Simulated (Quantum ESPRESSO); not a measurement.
# Tuning a hybrid functional on LiF (Griceite), part 3 of 3

Aim: the gap of LiF (Griceite) for a series of mixing parameters, and the slope.

Quantum ESPRESSO 7.5; DFT PBE, scalar-relativistic, plane waves, PseudoDojo norm-conserving pseudopotentials, table sr-pbe-0.4.1-standard (the session's first sound run).

So far. Step 7 (Hybrid run, α = 0.2): At α = 0.2 the gap is 10.964 eV, +466 meV from α = 0.15.

### Step 8. Hybrid run, α = 0.25

Level of this step: DFT HSE-type hybrid, scalar-relativistic, plane waves, PseudoDojo norm-conserving pseudopotentials, table sr-pbe-0.4.1-standard (Quantum ESPRESSO).

Against step 7, at the same geometry, the exact exchange changes.

Input file scf.in:

```
&control
   calculation = 'scf'
   prefix = 'x'
   outdir = './tmp'
   pseudo_dir = './pseudo'
   tprnfor = .false.
   tstress = .false.
/
&system
   ibrav = 0
   nat = 2
   ntyp = 2
   ecutwfc = 84.0
   input_dft = 'hse'
   occupations = 'fixed'
   nbnd = 7
   nqx1 = 3
   nqx2 = 3
   nqx3 = 3
   ecutfock = 126
   exx_fraction = 0.25
/
&electrons
   conv_thr = 1.0d-08
   mixing_beta = 0.7
   electron_maxstep = 100
/
ATOMIC_SPECIES
 Li      6.9400  Li.upf
 F      18.9984  F.upf
CELL_PARAMETERS angstrom
     0.000000000    2.014000000    2.014000000
     2.014000000    0.000000000    2.014000000
     2.014000000    2.014000000    0.000000000
ATOMIC_POSITIONS crystal
 Li     0.000000000   0.000000000   0.000000000
 F      0.500000000   0.500000000   0.500000000
K_POINTS automatic
 6 6 6 0 0 0
```

Command:

```
$ OMP_NUM_THREADS=1 mpirun -n 8 pw.x -nk 8 -in scf.in > scf.out
```

Output:

```text
[banner, memory and clock lines left out]
Program PWSCF v.7.5

     IMPORTANT: XC functional enforced from input :
     Exchange-correlation= HSE
                           (   1   4  12   4   0   0   0)
     EXX-fraction              =        0.25
     Any further DFT definition will be discarded
     Please, verify this is what you really want

     EXX fraction changed:   0.25
     Message from routine setup :
     BEWARE: nonlinear core correction is not consistent with hybrid XC
[...]
estimated scf accuracy    <          2.4E-09 Ry

     convergence has been achieved in   2 iterations

     Using ACE for calculation of exact exchange
     ACE projected onto     7 (nbndproj) and applied to     7 (nbnd) bands

!!   total energy              =     -63.60704453 Ry
     Harris-Foulkes estimate   =     -63.60704453 Ry
     est. exchange err (dexx)  =          7.5E-09 Ry
     - averaged Fock potential =       5.50680279 Ry
     + Fock energy (ACE)       =      -2.75342360 Ry

     EXX self-consistency reached

     XML data file, charge density, pseudopotentials, collected wavefunctions
```

It took 3.1 s on 8 MPI ranks of Arm Neoverse V2, shared host; peak memory 0.21 GiB; 24 s of CPU time.

At α = 0.25 the gap is 11.432 eV, +468 meV from α = 0.2.

### Step 9. Hybrid run, α = 0.3

Against step 8, at the same geometry, the exact exchange changes.

Edit scf.in of step 8 so:

```diff
@@ -20,3 +20,3 @@
    ecutfock = 126
-   exx_fraction = 0.25
+   exx_fraction = 0.3
 /
```

Output:

```text
[banner, memory and clock lines left out]
Program PWSCF v.7.5

     IMPORTANT: XC functional enforced from input :
     Exchange-correlation= HSE
                           (   1   4  12   4   0   0   0)
     EXX-fraction              =        0.25
     Any further DFT definition will be discarded
     Please, verify this is what you really want

     EXX fraction changed:   0.30
     Message from routine setup :
     BEWARE: nonlinear core correction is not consistent with hybrid XC
[...]
estimated scf accuracy    <          5.0E-09 Ry

     convergence has been achieved in   1 iterations

     Using ACE for calculation of exact exchange
     ACE projected onto     7 (nbndproj) and applied to     7 (nbnd) bands

!!   total energy              =     -63.53265727 Ry
     Harris-Foulkes estimate   =     -63.53265727 Ry
     est. exchange err (dexx)  =          9.7E-10 Ry
     - averaged Fock potential =       6.61181360 Ry
     + Fock energy (ACE)       =      -3.30592892 Ry

     EXX self-consistency reached

     XML data file, charge density, pseudopotentials, collected wavefunctions
```

Elapsed: 3.5 s, on 8 MPI ranks; peak memory 0.21 GiB; 27 s of CPU time.

At α = 0.3 the gap is 11.903 eV, +471 meV from α = 0.25.

### Step 10. Hybrid run, α = 0.35

The geometry of step 9 again, with the exact exchange changed.

Edit scf.in of step 9 so:

```diff
@@ -20,3 +20,3 @@
    ecutfock = 126
-   exx_fraction = 0.3
+   exx_fraction = 0.35
 /
```

Output:

```text
[banner, memory and clock lines left out]
Program PWSCF v.7.5

     IMPORTANT: XC functional enforced from input :
     Exchange-correlation= HSE
                           (   1   4  12   4   0   0   0)
     EXX-fraction              =        0.25
     Any further DFT definition will be discarded
     Please, verify this is what you really want

     EXX fraction changed:   0.35
     Message from routine setup :
     BEWARE: nonlinear core correction is not consistent with hybrid XC
[...]
estimated scf accuracy    <          7.9E-09 Ry

     convergence has been achieved in   1 iterations

     Using ACE for calculation of exact exchange
     ACE projected onto     7 (nbndproj) and applied to     7 (nbnd) bands

!!   total energy              =     -63.45848308 Ry
     Harris-Foulkes estimate   =     -63.45848309 Ry
     est. exchange err (dexx)  =          2.0E-09 Ry
     - averaged Fock potential =       7.71783692 Ry
     + Fock energy (ACE)       =      -3.85895227 Ry

     EXX self-consistency reached

     XML data file, charge density, pseudopotentials, collected wavefunctions
```

Wall time 3.5 s (8 MPI ranks); peak memory 0.21 GiB; 27 s of CPU time.

At α = 0.35 the gap is 12.375 eV, +472 meV from α = 0.3.

### Step 11. Hybrid run, α = 0.4

Against step 10, at the same geometry, the exact exchange changes.

Edit scf.in of step 10 so:

```diff
@@ -20,3 +20,3 @@
    ecutfock = 126
-   exx_fraction = 0.35
+   exx_fraction = 0.4
 /
```

Output:

```text
[banner, memory and clock lines left out]
Program PWSCF v.7.5

     IMPORTANT: XC functional enforced from input :
     Exchange-correlation= HSE
                           (   1   4  12   4   0   0   0)
     EXX-fraction              =        0.25
     Any further DFT definition will be discarded
     Please, verify this is what you really want

     EXX fraction changed:   0.40
     Message from routine setup :
     BEWARE: nonlinear core correction is not consistent with hybrid XC
[...]
estimated scf accuracy    <          3.4E-09 Ry

     convergence has been achieved in   1 iterations

     Using ACE for calculation of exact exchange
     ACE projected onto     7 (nbndproj) and applied to     7 (nbnd) bands

!!   total energy              =     -63.38451781 Ry
     Harris-Foulkes estimate   =     -63.38451781 Ry
     est. exchange err (dexx)  =          2.5E-09 Ry
     - averaged Fock potential =       8.82489947 Ry
     + Fock energy (ACE)       =      -4.41245127 Ry

     EXX self-consistency reached

     XML data file, charge density, pseudopotentials, collected wavefunctions
```

It took 3.5 s on 8 MPI ranks; peak memory 0.21 GiB; 28 s of CPU time.

At α = 0.4 the gap is 12.848 eV, +473 meV from α = 0.35.

### Step 12. Hybrid run, α = 0.45

Against step 11, at the same geometry, the exact exchange changes.

Edit scf.in of step 11 so:

```diff
@@ -20,3 +20,3 @@
    ecutfock = 126
-   exx_fraction = 0.4
+   exx_fraction = 0.45
 /
```

Output:

```text
[banner, memory and clock lines left out]
Program PWSCF v.7.5

     IMPORTANT: XC functional enforced from input :
     Exchange-correlation= HSE
                           (   1   4  12   4   0   0   0)
     EXX-fraction              =        0.25
     Any further DFT definition will be discarded
     Please, verify this is what you really want

     EXX fraction changed:   0.45
     Message from routine setup :
     BEWARE: nonlinear core correction is not consistent with hybrid XC
[...]
estimated scf accuracy    <          6.1E-09 Ry

     convergence has been achieved in   1 iterations

     Using ACE for calculation of exact exchange
     ACE projected onto     7 (nbndproj) and applied to     7 (nbnd) bands

!!   total energy              =     -63.31075744 Ry
     Harris-Foulkes estimate   =     -63.31075745 Ry
     est. exchange err (dexx)  =          5.5E-09 Ry
     - averaged Fock potential =       9.93296911 Ry
     + Fock energy (ACE)       =      -4.96649290 Ry

     EXX self-consistency reached

     XML data file, charge density, pseudopotentials, collected wavefunctions
```

It took 3.5 s on 8 MPI ranks; peak memory 0.21 GiB; 27 s of CPU time.

At α = 0.45 the gap is 13.324 eV, +476 meV from α = 0.4.

### Step 13. Results

| Quantity | Value |
| --- | --- |
| α = 0.01 | gap 9.206 eV |
| α = 0.05 | gap 9.573 eV |
| α = 0.1 | gap 10.034 eV |
| α = 0.15 | gap 10.498 eV |
| α = 0.2 | gap 10.964 eV |
| α = 0.25 | gap 11.432 eV |
| α = 0.3 | gap 11.903 eV |
| α = 0.35 | gap 12.375 eV |
| α = 0.4 | gap 12.848 eV |
| α = 0.45 | gap 13.324 eV |

**Reading.** The gap grows almost linearly with the share α of exact exchange: E_g = 9.10 eV + 9.36 eV · α, with a largest miss of 13 meV. The exchange is screened beyond 1/ω with ω = 0.106 per bohr, so only its short-range part is mixed in. The gap is read on the 6×6×6 mesh, with exchange summed on 3×3×3 points; an extremum off the mesh would lower it, and a coarse exchange sum shifts gap and slope. Total energies of these runs are not comparable with the semilocal one. The pseudopotentials and their core corrections were made with PBE.

[Launcher and loader lines and one remark on files are left out of these logs.]

[Logs are printed without paths, hosts, clocks, repeated set-up lines and the standing remarks that a program may print on its own settings, such as how far it seeks lower states.]

[Hosts, paths, dates, database ids (printed as entryN), source tags and the programs' standing remarks are cut or masked in the printed files.]
